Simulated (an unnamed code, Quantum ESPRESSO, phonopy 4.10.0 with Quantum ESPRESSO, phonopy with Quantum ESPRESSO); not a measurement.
```json
{"subject": "BaTiO3 (P4mm): converging finite-displacement phonons", "lattice_ang": [[3.9998, 0.0, 0.0], [0.0, 3.9998, 0.0], [0.0, 0.0, 4.018]], "atoms": [["Ba", 0.0, 0.0, 0.999], ["Ti", 0.5, 0.5, 0.4844], ["O", 0.5, 0.5, 0.0278], ["O", 0.5, 0.0, 0.5159], ["O", 0.0, 0.5, 0.5159]], "method": "DFT LDA, scalar-relativistic, plane waves, JTH PAW pseudopotentials (and 1 further level or step)", "program": "unnamed code, Quantum ESPRESSO 7.5 and phonopy 4.10.0 with Quantum ESPRESSO 7.5", "settings_of_one_run": "X LDA, P JTH PAW, cutoff 50 Ry, smearing width 0.002 Ry, 3×3×3 k-mesh, 1×1×1 supercell, displacement 0.02 Å, n displaced cells 8", "notes": "The database entry behind the starting cell differs from later determinations by our own check (c/a about 0.6 % short). Every level has imaginary modes at the zone centre, so this structure is a saddle point. These are harmonic frequencies at zero temperature: anharmonic shifts and linewidths and thermal expansion are left out. Spin-orbit coupling is left out, which can matter for the heavy elements here.", "results": {"space_group_after_relaxation": "P4mm", "highest_and_lowest_optical_mode_quantum_espresso_lda_jth_paw_50_k_3x3x3": "513 and -286 cm⁻¹", "highest_and_lowest_optical_mode_quantum_espresso_lda_jth_paw_50_k_4x4x4": "512 and -225 cm⁻¹", "highest_and_lowest_optical_mode_quantum_espresso_lda_jth_paw_50_k_6x6x6": "511 and -204 cm⁻¹", "highest_optical_zone_centre_mode_no_lo_to_term_first_level": "513.1 cm⁻¹"}}
```

Wall times in the study that this comes from, which may hold more runs than are used here (LDA, BaTiO3, 5 atoms), all on 4 threads of Intel Xeon Platinum 8259CL at 2.50GHz (Skylake/Cascade Lake), shared host:

| program | run | k-mesh | cutoff | supercell | runs | wall time |
| --- | --- | --- | --- | --- | --- | --- |
| unnamed code | SCF | 4×4×4 | 420 eV | – | 1 | 1.1 s |

[Host names and launcher messages were left out of these logs when they were recorded.]

[Logs are printed without paths, hosts, clocks, repeated set-up lines and the standing remarks that a program may print on its own settings, such as how far it seeks lower states.]

[Hosts, paths, dates, database ids (printed as entryN), source tags and the programs' standing remarks are cut or masked in the printed files.]
